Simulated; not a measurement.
# How settings change the result for liquid K2CO3 at 1190 K (108 atoms)

One fixed geometry of liquid K2CO3 at 1190 K (108 atoms) is solved on a ladder of settings. A setting counts as converged where the r.m.s. difference of forces stays under 1 % of the r.m.s. force.

Main program and level: unnamed code; Kohn-Sham DFT, PBE, PAW (set soft_2), plane waves.

## 1. Starting point

The cell holds 108 atoms: 18 C, 54 O and 36 K. Its edges and angles: a = 12.955 Å, b = 12.955 Å, c = 12.955 Å, α = 90.0°, β = 90.0°, γ = 90.0°. 36 K+, 18 CO3 2- placed at random, at 1.9 g/cm³; overlaps pushed apart, then 10 ps at 1590 K with harmonic planar carbonate ions with charges +1 on C and -1 on O; Joung-Cheatham ions (J. Phys. Chem. B 112, 9020 (2008)); charges of ions scaled by 0.8. Snapshot after 20 ps at 1190 K and fixed volume. The starting density is a measured one.

What the set-up can't give: The network of bonds at the start is that of the classical potential that made the cell, and needn't be the one that DFT or experiment would give. Only the Γ point is sampled, in a cell whose shortest periodic width is 13 Å.

## 2. Plane-wave single point

The first run fixes the reference, at a cutoff of 420 eV.

File input.yaml:

```yaml
crystal:
  lattice:
    - [12.95478, 0.0, 0.0]
    - [0.0, 12.95478, 0.0]
    - [0.0, 0.0, 12.95478]
  atoms:
    - { symbol: C, position: [0.11771, 0.62179, 0.88285] }
    - { symbol: O, position: [0.10329, 0.61632, 0.78582] }
    - { symbol: O, position: [0.18994, 0.58325, 0.92346] }
    - { symbol: O, position: [0.03535, 0.6168, 0.93196] }
    - { symbol: C, position: [0.49804, 0.57182, 0.15168] }
    - { symbol: O, position: [0.4021, 0.59361, 0.12716] }
    - { symbol: O, position: [0.53901, 0.48762, 0.11345] }
    - { symbol: O, position: [0.5455, 0.63756, 0.20298] }
    - { symbol: C, position: [0.72202, 0.99687, 0.99667] }
    - { symbol: O, position: [0.69067, 0.96939, 0.08896] }
    - { symbol: O, position: [0.66998, 0.06339, 0.94082] }
    - { symbol: O, position: [0.80726, 0.97946, 0.96424] }
    - { symbol: C, position: [0.93651, 0.13228, 0.42291] }
    - { symbol: O, position: [0.86641, 0.06092, 0.37935] }
    - { symbol: O, position: [0.95712, 0.12497, 0.52328] }
    - { symbol: O, position: [0.01039, 0.16488, 0.36803] }
    - { symbol: C, position: [0.30309, 0.75888, 0.46617] }
    - { symbol: O, position: [0.36812, 0.69352, 0.41889] }
    - { symbol: O, position: [0.25605, 0.73401, 0.55572] }
    - { symbol: O, position: [0.25705, 0.84494, 0.43139] }
    - { symbol: C, position: [0.44409, 0.22865, 0.25929] }
    - { symbol: O, position: [0.39791, 0.25265, 0.34334] }
    - { symbol: O, position: [0.44389, 0.29573, 0.18573] }
    - { symbol: O, position: [0.50255, 0.15778, 0.2669] }
    - { symbol: C, position: [0.27771, 0.08452, 0.65306] }
    - { symbol: O, position: [0.37236, 0.05862, 0.62632] }
    - { symbol: O, position: [0.20423, 0.06831, 0.59256] }
    - { symbol: O, position: [0.2685, 0.12287, 0.74229] }
    - { symbol: C, position: [0.59965, 0.69429, 0.83777] }
    - { symbol: O, position: [0.69972, 0.68327, 0.82058] }
    - { symbol: O, position: [0.55131, 0.6967, 0.76094] }
    - { symbol: O, position: [0.56806, 0.6733, 0.92886] }
    - { symbol: C, position: [0.25318, 0.89544, 0.06863] }
    - { symbol: O, position: [0.28466, 0.97571, 0.02076] }
    - { symbol: O, position: [0.28806, 0.88431, 0.16194] }
    - { symbol: O, position: [0.17168, 0.83972, 0.04589] }
    - { symbol: C, position: [0.96615, 0.88833, 0.71227] }
    - { symbol: O, position: [0.91718, 0.97476, 0.69914] }
    - { symbol: O, position: [0.97868, 0.87, 0.81298] }
    - { symbol: O, position: [0.97575, 0.83003, 0.63238] }
    - { symbol: C, position: [0.59575, 0.9203, 0.50703] }
    - { symbol: O, position: [0.625, 0.01456, 0.51571] }
    - { symbol: O, position: [0.64662, 0.84, 0.5401] }
    - { symbol: O, position: [0.52698, 0.90705, 0.4464] }
    - { symbol: C, position: [0.87636, 0.78036, 0.25511] }
    - { symbol: O, position: [0.89226, 0.71583, 0.1844] }
    - { symbol: O, position: [0.78905, 0.76174, 0.29711] }
    - { symbol: O, position: [0.93826, 0.83256, 0.29536] }
    - { symbol: C, position: [0.88532, 0.36552, 0.18822] }
    - { symbol: O, position: [0.89608, 0.45892, 0.20339] }
    - { symbol: O, position: [0.82293, 0.34929, 0.1029] }
    - { symbol: O, position: [0.86267, 0.30654, 0.26434] }
    - { symbol: C, position: [0.46535, 0.34111, 0.79761] }
    - { symbol: O, position: [0.39908, 0.39158, 0.75768] }
    - { symbol: O, position: [0.53453, 0.3198, 0.72769] }
    - { symbol: O, position: [0.45288, 0.28043, 0.87783] }
    - { symbol: C, position: [0.89284, 0.39929, 0.70986] }
    - { symbol: O, position: [0.95557, 0.33105, 0.73991] }
    - { symbol: O, position: [0.81561, 0.42451, 0.76595] }
    - { symbol: O, position: [0.90982, 0.44682, 0.62643] }
    - { symbol: C, position: [0.12197, 0.23047, 0.04165] }
    - { symbol: O, position: [0.07341, 0.22255, 0.96094] }
    - { symbol: O, position: [0.15899, 0.31101, 0.06362] }
    - { symbol: O, position: [0.11999, 0.16757, 0.10588] }
    - { symbol: C, position: [0.62974, 0.44267, 0.46439] }
    - { symbol: O, position: [0.63735, 0.53415, 0.44082] }
    - { symbol: O, position: [0.54509, 0.41469, 0.49353] }
    - { symbol: O, position: [0.69557, 0.38736, 0.43192] }
    - { symbol: C, position: [0.16668, 0.52881, 0.36361] }
    - { symbol: O, position: [0.10089, 0.61101, 0.35404] }
    - { symbol: O, position: [0.17285, 0.47181, 0.44706] }
    - { symbol: O, position: [0.20994, 0.5053, 0.27652] }
    - { symbol: K, position: [0.34717, 0.03855, 0.41454] }
    - { symbol: K, position: [0.76234, 0.18696, 0.77823] }
    - { symbol: K, position: [0.72478, 0.58496, 0.09741] }
    - { symbol: K, position: [0.08936, 0.94529, 0.24988] }
    - { symbol: K, position: [0.69022, 0.98477, 0.29413] }
    - { symbol: K, position: [0.31596, 0.43267, 0.07915] }
    [... 24 atom lines left out ...]
    - { symbol: K, position: [0.05275, 0.58377, 0.13244] }
    - { symbol: K, position: [0.62466, 0.38229, 0.25384] }
    - { symbol: K, position: [0.91889, 0.34669, 0.43949] }
    - { symbol: K, position: [0.9011, 0.63359, 0.7653] }
    - { symbol: K, position: [0.83964, 0.58056, 0.36546] }
    - { symbol: K, position: [0.06395, 0.93476, 0.48037] }
kpoints:
  mp_grid: { grid: [1, 1, 1] }
hamiltonian:
  xc: pbe
scf:
  occupations: { method: fixed }
output:
  forces: true
  stress: true
  populations: true
  dos:
    method: { smearing: { sigma: 0.1 } }
    de: 0.1
    projected: { site_lists: { C: [C], K: [K], O: [O] } }
  eigenvalues: true
  write_density: true
  write_potential: true
  volumetric_format: npy
  elf: true
```

Launch:

```console
$ dft run input.yaml --threads 4 --pin off --max-ram 8192MiB --backend cpu --events-out ev --progress --plain --runs-dir out
```

Numbers of over 12 decimals in the logs are rounded to 6 here.

The program printed:

```text
Engine: dft, aarch64-unknown-linux-gnu
Pseudopotentials: kind: paw
Pseudopotential: C, paw, valence charge 4, recommended cutoff 420 eV (normal), C.paw
Pseudopotential: O, paw, valence charge 6, recommended cutoff 420 eV (normal), O.paw
Pseudopotential: K, paw, valence charge 9, recommended cutoff 420 eV (normal), K.paw
[... 5 lines on functional and potentials left out ...]
Crystal: 108 atoms, lattice volume = 2174.153 Å³
Basis set: ecut = 420 eV, 42499 PW (Γ), exchange–correlation on 180×180×180 points (8 copies of the dense FFT grid, shifted against one another)
Bands: 468, of which v1, the nominal top of the filled ones, is band 360 counted from 1 (359 counted from 0)
Symmetry: 1 space group operations
Space group: P1 (ITA 1), of the structure as read, at distance tolerance 1.3e-4 Å
k-points: 1
[... 7 lines on functional and potentials left out ...]
Initial density: superposition of atomic densities (neutral atoms: chi_scale 0, normalization atom), corrected by the library's trained network
Initial wavefunctions: pseudopotential atomic-orbital guess
Functional: x = pbe(κ = 0.804, μ = 0.219515), c = pbe(β = 0.066725)
SCF iter   1: F=—  HF=-90546.751018 eV  |F-HF|=—  |Δ(HF+E_count)|=         —  Δρ=2.62e-3  dr2=2.33e-1  ethr=1.77e-3  ⟨swp⟩=5.0  Hψ=1663  notcnv=0  defer=106
preconditioner: auto → Resta (q_TF=auto, 2.269 Å⁻¹)  ε∞=2.8  [insulator: Δε(μ)=1.649 eV  Ē_g=15.113 eV  n_scr=436 (ndim 8)  ℏωp=20.2 eV  f_vac=0.244  ε∞_Penn≈2.8]
SCF iter   2: F=—  HF=-90546.737069 eV  |F-HF|=—  |Δ(HF+E_count)|=   1.39e-2  Δρ=1.38e-3  dr2=4.97e-2  ethr=3.24e-5  ⟨swp⟩=2.0  Hψ=844  notcnv=0  defer=106
SCF iter   3: F=—  HF=-90546.748247 eV  |F-HF|=—  |Δ(HF+E_count)|=   1.12e-2  Δρ=6.10e-4  dr2=1.84e-2  ethr=6.90e-6  ⟨swp⟩=2.0  Hψ=688  notcnv=0  defer=106
SCF iter   4: F=—  HF=-90546.753978 eV  |F-HF|=—  |Δ(HF+E_count)|=   5.73e-3  Δρ=3.71e-4  dr2=3.72e-3  ethr=2.56e-6  ⟨swp⟩=3.0  Hψ=665  notcnv=0  defer=106
SCF iter   5: F=—  HF=-90546.754229 eV  |F-HF|=—  |Δ(HF+E_count)|=   2.52e-4  Δρ=1.79e-4  dr2=6.55e-4  ethr=5.17e-7  ⟨swp⟩=2.0  Hψ=689  notcnv=0  defer=106
SCF iter   6: F=—  HF=-90546.754311 eV  |F-HF|=—  |Δ(HF+E_count)|=   8.12e-5  Δρ=6.36e-5  dr2=8.31e-5  ethr=9.10e-8  ⟨swp⟩=2.0  Hψ=695  notcnv=0  defer=106
SCF iter   7: F=—  HF=-90546.755036 eV  |F-HF|=—  |Δ(HF+E_count)|=   7.25e-4  Δρ=3.48e-5  dr2=2.39e-5  ethr=1.15e-8  ⟨swp⟩=2.0  Hψ=824  notcnv=0  defer=106
SCF iter   8: F=—  HF=-90546.755036 eV  |F-HF|=—  |Δ(HF+E_count)|=   2.43e-7  Δρ=9.07e-6  dr2=2.19e-6  ethr=3.32e-9  ⟨swp⟩=3.0  Hψ=694  notcnv=0  defer=106
SCF iter   9: F=—  HF=-90546.755038 eV  |F-HF|=—  |Δ(HF+E_count)|=   2.03e-6  Δρ=4.83e-6  dr2=5.27e-7  ethr=3.04e-10  ⟨swp⟩=2.0  Hψ=676  notcnv=0  defer=106
SCF iter  10: F=—  HF=-90546.755038 eV  |F-HF|=—  |Δ(HF+E_count)|=   1.89e-7  Δρ=2.25e-6  dr2=1.11e-7  ethr=7.32e-11  ⟨swp⟩=3.0  Hψ=778  notcnv=0  defer=106
SCF iter  11: F=-90546.755038 eV  HF=-90546.755038 eV  |F-HF|=8.21e-9  |Δ(HF+E_count)|=   2.98e-8  Δρ=6.32e-7  dr2=1.10e-8  ethr=1.39e-11  ⟨swp⟩=24.0  Hψ=4342  notcnv=0
SCF 1 converged in 11 iterations: F = -90546.755038 eV  dr2 = 1.10e-8
  greatest PAW one-centre occupation: 0.988 electrons in one spin orbital (limit 2), on the K atom at site 79 (counted from 0), in its partial waves of l = 0
WARN: The input density's exchange-correlation potential varies sharply where the density is thin. Do not read a vacuum level from v_tot or v_xc, or from such a field of the output density. On a cell that repeats whose density bears no net charge and no dipole along the vacuum's axis use v_es (v_loc + v_h of the components); [...]
SCF converged after 11 iterations
Free energy (F): -90546.755038 eV
Harris-Foulkes:  -90546.755038 eV  (|F-HF|=8.21e-9)
Internal energy: -90546.755038 eV  (E = F + TS)
E sigma→0 (E₀):  -90546.755038 eV
Fermi energy:    3.646082 eV
--- Per-component energies (eV) ---
  E_band       = -6223.654292
  E_kinetic    = 20342.815659
  E_local      = -58856.448998  (includes V_loc(G=0)·N_el)
  E_nonlocal   = 3560.477359
  E_hartree    = 21974.758460
  E_xc         = -9728.009639
  E_vxc        = -12104.582904  (∫ρ·V_xc dr)
  E_paw        = -38492.031115  (= ΣΔE_a)
  E_vpaw       = -3115.565663  (= ΣTr[D̂ρ^β])
  E_aug_tail   = 0.134308  (compensation charges beyond the density's cutoff)
  E_ewald      = -29348.451071
  E_smearing   = -0.000000  (= −TS)
  E_closure    = -0.000000  (closes the sum)
  Σ components = -90546.755038   (vs F -90546.755038, Δ=0.00e0)
--- Forces (eV/Å), atoms counted from 1 ---
  atom   1  C     -4.38047267    -2.81605288    -2.72459562
  atom   2  O      1.23735130     1.85158112    -4.69065691
  atom   3  O      9.04567043    -1.92851882     3.50212322
  atom   4  O     -5.66560415     2.06353340     3.72177341
  atom   5  C     -1.70828467    -0.16619297    -2.83773970
  atom   6  O      0.42774136    -0.67051733    -0.31400683
  atom   7  O      0.24498594     0.21396928     0.05790420
  atom   8  O      1.90974836     0.75078644     1.07879870
  atom   9  C     -2.89967957     2.67177313     1.59847739
  atom  10  O     -0.70673250    -0.39920952     0.29705857
  atom  11  O     -2.62942918     0.42893546    -0.77750436
  atom  12  O      5.60590353    -2.49747195    -1.18118616
  atom  13  C      1.99676238    -5.16720440     1.39612576
  atom  14  O      0.23678288     2.54309071     0.55800604
[...]
atom 107  K     -0.03120918     0.22014372    -0.07555730
  atom 108  K      0.27847225     0.24719627     0.40527263
  max |Σ_I F_I| component: 3.02e-5 eV/Å
--- Stress (GPa, compression-positive) ---
        4.361860      -0.190439       0.226803
       -0.190439       3.283067      -0.235614
        0.226804      -0.235615       3.994559
  P = ⅓ Tr σ = 3.8798 GPa (38.798 kbar)
--- Band table (eV) ---
  k-point 0: bands = ["-28.0465", "-27.9727", "-27.7707", "-27.6630", [... 452 levels ...], "9.8351", "9.8577", "9.8839", "9.9149", "9.9310", "9.9531", "9.9870", "9.9910", "10.0083", "10.0606", "10.0714", "10.1046"]
--- Löwdin populations: 108 sites ---
  site symbol       q [e]
     0      C      3.3040
     1      O      6.7131
     2      O      6.5992
[...]
107      K      8.1423
  spilling = 0.008518 (of n_electrons = 720.000000)
```

Run time: 50 s. Hardware: 4 threads of Arm Neoverse V2, shared host; peak memory 2.9 GiB.

The column dr2 measures how far the density is from self-consistency, as an energy; F and HF (Harris–Foulkes) agree once it is small.

The program notes that the exchange-correlation potential is rough where the density is thin.

Numbers from this run:

```
free energy                                      : -90546.7550 eV
free energy per atom                             : -838.3959 eV/atom
SCF cycles                                       : 11
pressure                                         : 3.88 GPa
r.m.s. force component                           : 2.456 eV/Å
longest force                                    : 12.64 eV/Å
Fermi energy                                     : 3.646 eV
gap (highest filled to lowest empty level) : 1.318 eV
spilling of the projection                       : 0.008518
```

The r.m.s. force component of 2.5 eV/Å and the pressure of 3.9 GPa set the scale for the differences below.

(Continued in part 2 of 3.)

[Logs are printed without paths, hosts, clocks, repeated set-up lines and the standing remarks that a program may print on its own settings, such as how far it seeks lower states.]

[Hosts, paths, dates, database ids (printed as entryN), source tags and the programs' standing remarks are cut or masked in the printed files.]
